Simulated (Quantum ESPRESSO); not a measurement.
# AlN (F-43m): interpolated phonons against the q mesh, part 2 of 4

How many wavevectors do the phonons of AlN (F-43m) need?

Quantum ESPRESSO 7.5; DFT LDA, scalar-relativistic, plane waves, PseudoDojo norm-conserving pseudopotentials.

So far. Step 2 (A first look): A gap of 3.3 eV opens on this mesh, so the crystal is taken as an insulator; the start stands at -4.8 GPa. Step 4 (Self-consistent run for the response): The cell stands at 0.012 GPa, close enough for phonons. The relaxed cell has a = 4.333 Å (conventional setting).

## (5) Linear response on the mesh

Linear response treats each wavevector in the unit cell, with no supercell; the 4×4×4 mesh fixes the range of the force constants to be had.

The input, ph.in:

```
phonons
 &inputph
    prefix='x',
    outdir='./tmp',
    fildyn='x.dyn',
    tr2_ph=1.0d-18,
    epsil=.true.,
    ldisp=.true.,
    nq1=4,
    nq2=4,
    nq3=4,
 /
```

On the command line:

```console
> OMP_NUM_THREADS=1 mpirun -n 4 ph.x -nk 4 -in ph.in > ph.out
```

Numbers of over 12 decimals in the logs are rounded to 6 here.

The program printed:

```text
[banners, grids, parts of the stress and lines that vanish by symmetry left out]
[banner, memory and clock lines left out]
Program PHONON v.7.5

[...]
Exchange-correlation= PW
                           (   1   4   0   0   0   0   0)
[...]
(   8 q-points):
[...]
kinetic-energy cut-off    =      84.0000  Ry
     charge density cut-off    =     336.0000  Ry
     convergence threshold     =      1.0E-18
[...]
Exchange-correlation= PW
                           (   1   4   0   0   0   0   0)
[...]
q = (   0.0000000   0.0000000   0.0000000 )
     25 Sym.Ops. (with q -> -q+G )
     G cutoff =  285.3154  (  14211 G-vectors)     FFT grid: ( 36, 36, 36)
     number of k points=    29
[...]
Mode symmetry, T_d (-43m)  point group:
[...]
Dielectric constant
[...]
End of electric fields calculation
          Dielectric constant in cartesian axis
          (       4.500014813      -0.000000000       0.000000000 )
          (      -0.000000000       4.500014813       0.000000000 )
          (       0.000000000       0.000000000       4.500014813 )
          Effective charges (d Force / dE) in cartesian axis without acoustic sum rule applied (asr)
           atom    1  Al    Mean Z*:        2.52838
      Ex  (        2.52838       -0.00000        0.00000 )
      Ey  (        0.00000        2.52838        0.00000 )
      Ez  (        0.00000       -0.00000        2.52838 )
           atom    2  N     Mean Z*:       -2.53146
      Ex  (       -2.53146        0.00000        0.00000 )
      Ey  (        0.00000       -2.53146        0.00000 )
      Ez  (        0.00000        0.00000       -2.53146 )
          Effective charges Sum: Mean:       -0.00308
[...]
Effective charges (d Force / dE) in cartesian axis with asr applied:
           atom    1  Al    Mean Z*:        2.52992
[...]
atom    2  N     Mean Z*:       -2.52992
[...]
Representation #   1 modes #   1   2   3
[...]
End of self-consistent calculation
     Convergence has been achieved
     Representation #   2 modes #   4   5   6
[...]
End of self-consistent calculation
     Convergence has been achieved
[...]
Dielectric constant in cartesian axis
          (       4.500014813      -0.000000000       0.000000000 )
          (      -0.000000000       4.500014813       0.000000000 )
          (       0.000000000       0.000000000       4.500014813 )
          Effective charges (d Force / dE) in cartesian axis without acoustic sum rule applied (asr)
           atom    1  Al    Mean Z*:        2.52838
      Ex  (        2.52838       -0.00000        0.00000 )
      Ey  (        0.00000        2.52838        0.00000 )
      Ez  (        0.00000       -0.00000        2.52838 )
           atom    2  N     Mean Z*:       -2.53146
      Ex  (       -2.53146        0.00000        0.00000 )
      Ey  (        0.00000       -2.53146        0.00000 )
      Ez  (        0.00000        0.00000       -2.53146 )
          Effective charges Sum: Mean:       -0.00308
[...]
Effective charges (d Force / dE) in cartesian axis with asr applied:
           atom    1  Al    Mean Z*:        2.52992
[...]
atom    2  N     Mean Z*:       -2.52992
[...]
Effective charges (d P / du) in cartesian axis
[...]
q = (    0.000000000   0.000000000   0.000000000 )
[...]
freq (    1) =      -0.057341 [THz] =      -1.912687 [cm-1]
     freq (    2) =      -0.057341 [THz] =      -1.912687 [cm-1]
     freq (    3) =      -0.057341 [THz] =      -1.912687 [cm-1]
     freq (    4) =      20.070944 [THz] =     669.494638 [cm-1]
     freq (    5) =      20.070944 [THz] =     669.494638 [cm-1]
     freq (    6) =      20.070944 [THz] =     669.494638 [cm-1]
[...]
Mode symmetry, T_d (-43m)  point group:
     freq (   1-   3) =         -1.9  [cm-1]   --> T_2  G_15 P_4   I+R
     freq (   4-   6) =        669.5  [cm-1]   --> T_2  G_15 P_4   I+R
[...]
Mode symmetry, C_3v (3m)   point group:
[...]
Representation #   1 mode #   1
[...]
End of self-consistent calculation
     Convergence has been achieved
     Representation #   2 mode #   2
[...]
End of self-consistent calculation
     Convergence has been achieved
     Representation #   3 modes #   3   4
[...]
Convergence has been achieved
     Representation #   4 modes #   5   6
[...]
Convergence has been achieved
[...]
q = (   -0.176776695   0.176776695  -0.176776695 )
[...]
freq (    1) =       4.959241 [THz] =     165.422464 [cm-1]
     freq (    2) =       4.959241 [THz] =     165.422464 [cm-1]
     freq (    3) =      11.133174 [THz] =     371.362696 [cm-1]
     freq (    4) =      19.959410 [THz] =     665.774239 [cm-1]
     freq (    5) =      19.959410 [THz] =     665.774239 [cm-1]
     freq (    6) =      25.438421 [THz] =     848.534385 [cm-1]
[...]
Mode symmetry, C_3v (3m)   point group:
     freq (   1-   2) =        165.4  [cm-1]   --> E    L_3
     freq (   3-   3) =        371.4  [cm-1]   --> A_1  L_1
     freq (   4-   5) =        665.8  [cm-1]   --> E    L_3
     freq (   6-   6) =        848.5  [cm-1]   --> A_1  L_1
[...]
Mode symmetry, C_3v (3m)   point group:
[...]
Representation #   1 mode #   1
[...]
Convergence has been achieved
     Representation #   2 mode #   2
[...]
Convergence has been achieved
     Representation #   3 modes #   3   4
[...]
Convergence has been achieved
     Representation #   4 modes #   5   6
[...]
Convergence has been achieved
[...]
q = (    0.353553391  -0.353553391   0.353553391 )
[...]
freq (    1) =       6.851553 [THz] =     228.543203 [cm-1]
     freq (    2) =       6.851553 [THz] =     228.543203 [cm-1]
[...]
Mode symmetry, C_3v (3m)   point group:
     freq (   1-   2) =        228.5  [cm-1]   --> E    L_3
     freq (   3-   3) =        584.8  [cm-1]   --> A_1  L_1
     freq (   4-   5) =        660.6  [cm-1]   --> E    L_3
     freq (   6-   6) =        739.4  [cm-1]   --> A_1  L_1
[...]
Mode symmetry, C_2v (mm2)  point group:
[...]
Convergence has been achieved
[...]
Convergence has been achieved
[...]
Convergence has been achieved
[...]
Convergence has been achieved
[...]
q = (    0.000000000   0.353553391   0.000000000 )
[...]
Mode symmetry, C_2v (mm2)  point group:
     freq (   1-   1) =        249.7  [cm-1]   --> B_1  D_3  S_3
     freq (   2-   2) =        249.7  [cm-1]   --> B_2  D_4  S_4
     freq (   3-   3) =        352.2  [cm-1]   --> A_1  D_1  S_1
     freq (   4-   4) =        674.5  [cm-1]   --> B_1  D_3  S_3
     freq (   5-   5) =        674.5  [cm-1]   --> B_2  D_4  S_4
     freq (   6-   6) =        849.8  [cm-1]   --> A_1  D_1  S_1
[...]
Mode symmetry, C_s (m)     point group:
[...]
q = (    0.530330086  -0.176776695   0.530330086 )
[...]
Mode symmetry, C_s (m)     point group:
     freq (   1-   1) =        297.2  [cm-1]   --> A''
     freq (   2-   2) =        367.2  [cm-1]   --> A'
     freq (   3-   3) =        512.8  [cm-1]   --> A'
     freq (   4-   4) =        668.0  [cm-1]   --> A''
     freq (   5-   5) =        687.7  [cm-1]   --> A'
     freq (   6-   6) =        750.3  [cm-1]   --> A'
[...]
Mode symmetry, C_s (m)     point group:
[...]
q = (    0.353553391   0.000000000   0.353553391 )
[...]
Mode symmetry, C_s (m)     point group:
     freq (   1-   1) =        242.2  [cm-1]   --> A''
     freq (   2-   2) =        366.0  [cm-1]   --> A'
     freq (   3-   3) =        461.0  [cm-1]   --> A'
     freq (   4-   4) =        658.6  [cm-1]   --> A''
     freq (   5-   5) =        694.3  [cm-1]   --> A'
     freq (   6-   6) =        775.9  [cm-1]   --> A'
[...]
Mode symmetry, D_2d (-42m) point group:
[...]
Representation #   3 modes #   3   4
[...]
Convergence has been achieved
     Representation #   4 modes #   5   6
[...]
Convergence has been achieved
[...]
q = (    0.000000000  -0.707106781   0.000000000 )
[...]
freq (    5) =      20.239889 [THz] =     675.130043 [cm-1]
     freq (    6) =      21.672703 [THz] =     722.923573 [cm-1]
[...]
Mode symmetry, D_2d (-42m) point group:
     freq (   1-   2) =        341.0  [cm-1]   --> E    X_5  W_3
     freq (   3-   3) =        591.8  [cm-1]   --> B_2  X_3  W_2
     freq (   4-   5) =        675.1  [cm-1]   --> E    X_5  W_3
     freq (   6-   6) =        722.9  [cm-1]   --> A_1  X_1  W_1
[...]
Mode symmetry, S_4 (-4)    point group:
[...]
Convergence has been achieved
[...]
Convergence has been achieved
[...]
Convergence has been achieved
[...]
Convergence has been achieved
     Representation #   5 mode #   5
[...]
End of self-consistent calculation
     Convergence has been achieved
     Representation #   6 mode #   6
[...]
End of self-consistent calculation
     Convergence has been achieved
[...]
q = (   -0.353553391  -0.707106781   0.000000000 )
[...]
freq (    1) =      11.285736 [THz] =     376.451623 [cm-1]
     freq (    2) =      12.666795 [THz] =     422.518794 [cm-1]
     freq (    3) =      15.367545 [THz] =     512.606128 [cm-1]
     freq (    4) =      19.903673 [THz] =     663.915071 [cm-1]
     freq (    5) =      20.390487 [THz] =     680.153431 [cm-1]
     freq (    6) =      21.955597 [THz] =     732.359878 [cm-1]
[...]
Mode symmetry, S_4 (-4)    point group:
     freq (   1-   1) =        376.5  [cm-1]   --> B    W_3
     freq (   2-   2) =        422.5  [cm-1]   --> E    W_4
     freq (   3-   3) =        512.6  [cm-1]   --> E*   W_2
     freq (   4-   4) =        663.9  [cm-1]   --> A    W_1
     freq (   5-   5) =        680.2  [cm-1]   --> E    W_4
     freq (   6-   6) =        732.4  [cm-1]   --> B    W_3
```

Run time: 8.3 min. Hardware: 4 MPI ranks of Intel Xeon Platinum 8375C at 2.90GHz (Ice Lake), shared host; 33 min of CPU time.

Read from the output:

| Item | Value |
| --- | --- |
| miss of the charge sum rule | 0.003080 e |
| largest acoustic frequency at the zone centre before the sum rule | -1.91 cm⁻¹ |
| highest optical zone-centre mode (no LO-TO term) | 669.5 cm⁻¹ |
| lowest optical zone-centre mode | 669.5 cm⁻¹ |
| mean high-frequency dielectric constant | 4.5 |
| largest Born charge in size (third of the trace) | 2.531 e |
| lowest mode on the q mesh (acoustic ones at the zone centre apart) | 165.4 cm⁻¹ |

Frequencies (cm⁻¹) at each irreducible wavevector; negative means imaginary. Frequencies by wavevector:

| q (fractions) | star | mode 1 | mode 2 | mode 3 | mode 4 | mode 5 | mode 6 |
| --- | --- | --- | --- | --- | --- | --- | --- |
| 0 0 0 | 1 | -1.91 | -1.91 | -1.91 | 669.5 | 669.5 | 669.5 |
| 0 0 0.25 | 8 | 165.4 | 165.4 | 371.4 | 665.8 | 665.8 | 848.5 |
| 0 0 -0.5 | 4 | 228.5 | 228.5 | 584.8 | 660.6 | 660.6 | 739.4 |
| 0 0.25 0.25 | 6 | 249.7 | 249.7 | 352.2 | 674.5 | 674.5 | 849.8 |
| 0 0.25 -0.5 | 24 | 297.2 | 367.2 | 512.8 | 668 | 687.7 | 750.3 |
| 0 0.25 -0.25 | 12 | 242.2 | 366 | 461 | 658.6 | 694.3 | 775.9 |
| 0 -0.5 -0.5 | 3 | 341 | 341 | 591.8 | 675.1 | 675.1 | 722.9 |
| 0.25 -0.5 -0.25 | 6 | 376.4 | 422.5 | 512.6 | 663.9 | 680.1 | 732.4 |

Born charge (rows field, columns displacement), before the sum rule (e), principal values of the symmetric part by kind of site:

| atom | atoms with these values | low | middle | high | mean |
| --- | --- | --- | --- | --- | --- |
| Al1 | 1 | 2.53 | 2.53 | 2.53 | 2.53 |
| N2 | 1 | -2.53 | -2.53 | -2.53 | -2.53 |

In full for N2:

```
-2.53  0.00  0.00
 0.00 -2.53  0.00
 0.00  0.00 -2.53
```

High-frequency dielectric tensor:

```
4.50 0.00 0.00
0.00 4.50 0.00
0.00 0.00 4.50
```

The acoustic modes at Γ come out as far as 1.9 cm⁻¹ from zero, where they should vanish, a small numerical error; the Born charges miss their sum rule by 0.0031 e, which is good.

## (6) Fourier transform to real space

The dynamical matrices of the mesh are Fourier-transformed to force constants in real space, after the long-range dipole part is taken out.

The input, q2r.in:

```
 &input
    fildyn='x.dyn',
    zasr='simple',
    flfrc='x.fc',
 /
```

On the command line:

```console
> q2r.x < q2r.in > q2r.out
```

The program printed:

```text
[banners, grids, parts of the stress and lines that vanish by symmetry left out]
[banner, memory and clock lines left out]
Program Q2R v.7.5

  reading grid info from file x.dyn0

  reading force constants from file x.dyn1
 macroscopic fields = T
   4.50001  -0.00000   0.00000
  -0.00000   4.50001   0.00000
[...]
na=            1
[...]
na=            2
[...]
0.00000  -2.53146   0.00000
   0.00000   0.00000  -2.53146
  alpha Ewald:   0.849153
  nqs=            1
 q=   0.00000000  0.00000000  0.00000000
  reading force constants from file x.dyn2
  alpha Ewald:   0.849153
  nqs=            8
 q=  -0.17677670  0.17677670 -0.17677670
[...]
reading force constants from file x.dyn7
  alpha Ewald:   0.849153
  nqs=            3
[...]
reading force constants from file x.dyn8
  alpha Ewald:   0.849153
  nqs=            6
[...]
q=  -0.00000000 -0.35355339 -0.70710678
 q=   0.00000000  0.35355339 -0.70710678

      q-space grid ok, #points =   64

      fft-check warning: sum of imaginary terms = 1.105463E-08
```

It took 0.62 s on 1 thread.

## (7) Dispersion

From the force constants any wavevector is cheap; points of the mesh come back as solved, but for the sum rule and, in polar crystals, the LO-TO term at Γ; the rest is interpolation.

The input, matdyn.in:

```
 &input
    asr='simple',
    flfrc='x.fc',
    flfrq='x.freq',
    flvec='x.modes',
    q_in_band_form=.true.,
    q_in_cryst_coord=.true.,
 /
8
  0.0000000   0.0000000   0.0000000  12  ! GAMMA
  0.0000000   0.5000000   0.5000000  12  ! X
  0.0000000   0.6250000   0.3750000   1  ! U
 -0.3750000   0.3750000  -0.0000000  12  ! K
  0.0000000   0.0000000   0.0000000  12  ! GAMMA
  0.0000000   0.5000000  -0.0000000  12  ! L
 -0.2500000   0.5000000   0.2500000  12  ! W
  0.0000000   0.5000000   0.5000000   1  ! X
```

On the command line:

```console
> matdyn.x -in matdyn.in > matdyn.out
```

The program printed:

```text
[banner, memory and clock lines left out]
Program MATDYN v.7.5

 mass for atomic type   1 not given; uses mass from file x.fc
 mass for atomic type   2 not given; uses mass from file x.fc
```

It took 0.58 s on 1 thread.

Read from the output:

- lowest frequency on the path: 0 cm⁻¹

Matdyn.x, sum rule simple. The phonon branches at the labelled points (cm⁻¹):

| point | branch 1 | branch 2 | branch 3 | branch 4 | branch 5 | branch 6 |
| --- | --- | --- | --- | --- | --- | --- |
| Γ | 0 | 0 | 0 | 670 | 670 | 906 |
| halfway | 250 | 250 | 352 | 674 | 674 | 850 |
| X | 341 | 341 | 592 | 675 | 675 | 723 |
| halfway | 335 | 371 | 575 | 673 | 675 | 727 |
| U | 317 | 423 | 534 | 667 | 676 | 736 |
| jump to K | 317 | 423 | 534 | 667 | 676 | 736 |
| halfway | 185 | 292 | 387 | 662 | 685 | 822 |
| Γ | 0 | 0 | 0 | 670 | 670 | 906 |
| halfway | 165 | 165 | 371 | 666 | 666 | 848 |
| L | 229 | 229 | 585 | 661 | 661 | 739 |
| halfway | 291 | 356 | 538 | 665 | 684 | 738 |
| W | 376 | 422 | 513 | 664 | 680 | 732 |
| halfway | 358 | 374 | 560 | 669 | 678 | 728 |
| X | 341 | 341 | 592 | 675 | 675 | 723 |

The phonon branches as a text plot (rows in cm⁻¹):

```
    887 |*****                     ********
    850 |     ***                **        **
    812 |        *             **            **
    774 |         **         **                **
    736 |           *********                    ****************
    699 |                 *******                    ***  **
    661 |********************************************************
    623 |
    585 |           ****                         ****         ***
    548 |          *    **                      *    **     **
    510 |         *       ***                  *       *****
    472 |        *           **               *
    434 |                ****  *             *           ***
    397 |       *       *    *  *                      **   **
    359 |      *     ***      *             *         * *********
    321 |        **** ******   * *         *         * *
    283 |     * *           **  * *                 ***
    245 |    * *              *  *        *      ****
    208 |     *                *  **     *    ***
    170 |   **                  ** *        **
    132 |  **                     * *   * **
     94 |  *                       ****  *
     57 | *                         *** *
     19 |*                           ***
         Γ           X  U|K            Γ         L        W     X
```

All branches are real along the path.

## (8) Sums over the zone

Sums over the zone need many more wavevectors than were solved, so the interpolation is sampled on a dense mesh.

The input, matdyn.in:

```
 &input
    asr='simple',
    flfrc='x.fc',
    dos=.true.,
    fldos='x.dos',
    nk1=18,
    nk2=18,
    nk3=18,
    deltaE=1.0,
 /
```

On the command line:

```console
> matdyn.x -in matdyn.in > matdyn.out
```

The program printed:

```text
[banner, memory and clock lines left out]
Program MATDYN v.7.5

 mass for atomic type   1 not given; uses mass from file x.fc
 mass for atomic type   2 not given; uses mass from file x.fc
```

Run time: 12 s. Hardware: 1 thread.

Numbers from this step:

- share of modes beyond 3i cm⁻¹ on the dense interpolated mesh: 0
- zero-point energy per atom: 98.67 meV
- heat capacity at 300 K: 14.96 J/(mol atoms K)
- vibrational entropy at 300 K: 10.05 J/(mol atoms K)

The phonon density of states has structure finer than the step of the table below, so its rows give means over 20 cm⁻¹, whole bins alone (the curve runs from 0 to 906 cm⁻¹). Peaks (cm⁻¹: height): total 336.0: 0.0130, 516.0: 0.0141, 672.0: 0.0812, 738.0: 0.0256; Al 336.0: 0.0102, 516.0: 0.0129, 672.0: 0.0207, 738.0: 0.00256; N 672.0: 0.0606, 738.0: 0.0231.

Tetrahedra. The phonon density of states by wavenumber; means over each step; values in 1/cm⁻¹/cell:

| wavenumber (cm⁻¹) | total | Al | N |
| --- | --- | --- | --- |
| 20 | 1.4e-5 | 9.0e-6 | 4.5e-6 |
| 40 | 7.8e-5 | 5.1e-5 | 2.7e-5 |
| 60 | 2.3e-4 | 1.5e-4 | 8.0e-5 |
| 80 | 4.5e-4 | 2.9e-4 | 1.5e-4 |
| 100 | 7.4e-4 | 4.9e-4 | 2.5e-4 |
| 120 | 0.00109 | 7.3e-4 | 3.6e-4 |
| 140 | 0.00153 | 0.00103 | 5.0e-4 |
| 160 | 0.00212 | 0.00144 | 6.7e-4 |
| 180 | 0.00284 | 0.00195 | 8.9e-4 |
| 200 | 0.00389 | 0.00270 | 0.00119 |
| 220 | 0.00584 | 0.00411 | 0.00173 |
| 240 | 0.00860 | 0.00613 | 0.00247 |
| 260 | 0.00936 | 0.00678 | 0.00258 |
| 280 | 0.0100 | 0.00741 | 0.00262 |
| 300 | 0.0109 | 0.00820 | 0.00267 |
| 320 | 0.0118 | 0.00912 | 0.00270 |
| 340 | 0.0121 | 0.00952 | 0.00254 |
| 360 | 0.00878 | 0.00702 | 0.00176 |
| 380 | 0.00715 | 0.00573 | 0.00142 |
| 400 | 0.00724 | 0.00587 | 0.00137 |
| 420 | 0.00607 | 0.00491 | 0.00115 |
| 440 | 0.00254 | 0.00188 | 6.6e-4 |
| 460 | 0.00310 | 0.00235 | 7.6e-4 |
| 480 | 0.00416 | 0.00328 | 8.8e-4 |
| 500 | 0.00685 | 0.00581 | 0.00104 |
| 520 | 0.0123 | 0.0112 | 0.00105 |
| 540 | 0.00632 | 0.00583 | 4.8e-4 |
| 560 | 0.00313 | 0.00294 | 1.9e-4 |
| 580 | 8.5e-4 | 8.2e-4 | 2.8e-5 |
| 600 | 6.0e-6 | 6.0e-6 | 0 |
| 620 | 0 | 0 | 0 |
| 640 | 0 | 0 | 0 |
| 660 | 0.0362 | 0.00963 | 0.0266 |
| 680 | 0.0601 | 0.0131 | 0.0470 |
| 700 | 0.00286 | 5.7e-4 | 0.00229 |
| 720 | 0.00114 | 9.0e-5 | 0.00105 |
| 740 | 0.0185 | 0.00182 | 0.0166 |
| 760 | 0.00904 | 0.00128 | 0.00776 |
| 780 | 0.00577 | 0.00114 | 0.00464 |
| 800 | 0.00450 | 0.00107 | 0.00342 |
| 820 | 0.00367 | 1.0e-3 | 0.00267 |
| 840 | 0.00299 | 8.9e-4 | 0.00210 |
| 860 | 0.00233 | 7.3e-4 | 0.00159 |
| 880 | 0.00157 | 5.2e-4 | 0.00106 |

Harmonic thermodynamic functions per atom, summed over the density of states scaled to three modes an atom; melting is ignored. Thermodynamic functions:

| T (K) | F_vib (meV/atom) | S (J/mol-atom/K) | C_V (J/mol-atom/K) |
| --- | --- | --- | --- |
| 0 | 98.67 | 0 | 0 |
| 50 | 98.66 | 0.118 | 0.405 |
| 100 | 98.4 | 1.045 | 2.842 |
| 200 | 95.4 | 5.071 | 9.578 |
| 300 | 87.58 | 10.05 | 14.96 |
| 400 | 74.64 | 14.85 | 18.29 |
| 500 | 56.97 | 19.16 | 20.3 |
| 600 | 35.09 | 22.98 | 21.55 |
| 700 | 9.49 | 26.37 | 22.37 |
| 800 | -19.44 | 29.39 | 22.93 |
| 900 | -51.34 | 32.12 | 23.33 |
| 1000 | -85.93 | 34.59 | 23.62 |

At 300 K the heat capacity has reached 60 % of the Dulong-Petit value.

(Continued in part 3 of 4.)

[Host names and launcher messages were left out of these logs when they were recorded.]

[Logs are printed without paths, hosts, clocks, repeated set-up lines and the standing remarks that a program may print on its own settings, such as how far it seeks lower states.]

[Hosts, paths, dates, database ids (printed as entryN), source tags and the programs' standing remarks are cut or masked in the printed files.]
